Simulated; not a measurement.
Records of electronic-structure calculations.

```json
{"subject": "TaN (Fm-3m): from the cell to its phonons", "lattice_ang": [[0.0, 2.1874, 2.1874], [2.1874, 0.0, 2.1874], [2.1874, 2.1874, 0.0]], "atoms": [["Ta", 0.5, 0.5, 0.5], ["N", 0.0, 0.0, 0.0]], "method": "DFT PBEsol, scalar-relativistic, plane waves, PAW; PAW set soft_1", "program": "unnamed code", "settings_of_one_run": "cutoff 420 eV, 16×16×16 k-mesh, 4×4×4 q-mesh, Methfessel-Paxton occupations, smearing width 0.2 eV, PAW set soft 1", "cost": "2 runs, 4.3 min in all on 4 threads of Arm Neoverse V1, shared host (the runs of this entry)", "notes": "The program’s warnings: vibrations at or below zero. With no gap, or one that is small against the smearing, the frequencies hang on the k mesh and the smearing, most of all near Kohn anomalies. Spin-orbit coupling is left out, which can matter for the heavy elements here. The PAW files were made for PBE and serve the other functionals too. These are harmonic frequencies at zero temperature: anharmonic shifts, linewidths and thermal expansion are left out.", "results": {"space_group_within_0p01_a": "Fm-3m", "volume_per_atom": "10.5 Å³", "electronic_character": "no gap on this mesh", "highest_optical_mode_at_the_zone_centre_no_lo_to_term": "408 cm⁻¹", "lowest_optical_zone_centre_mode": "408 cm⁻¹", "lowest_mode_on_the_q_mesh_acoustic_modes_at_gamma_apart": "-262 cm⁻¹", "highest_frequency_on_the_path_or_at_a_solved_wavevector": "617 cm⁻¹", "imaginary_modes_on_the_4x4x4_q_mesh": "yes"}}
```

[Logs are printed without paths, hosts, clocks, repeated set-up lines and the standing remarks that a program may print on its own settings, such as how far it seeks lower states.]

[Hosts, paths, dates, database ids (printed as entryN), source tags and the programs' standing remarks are cut or masked in the printed files.]
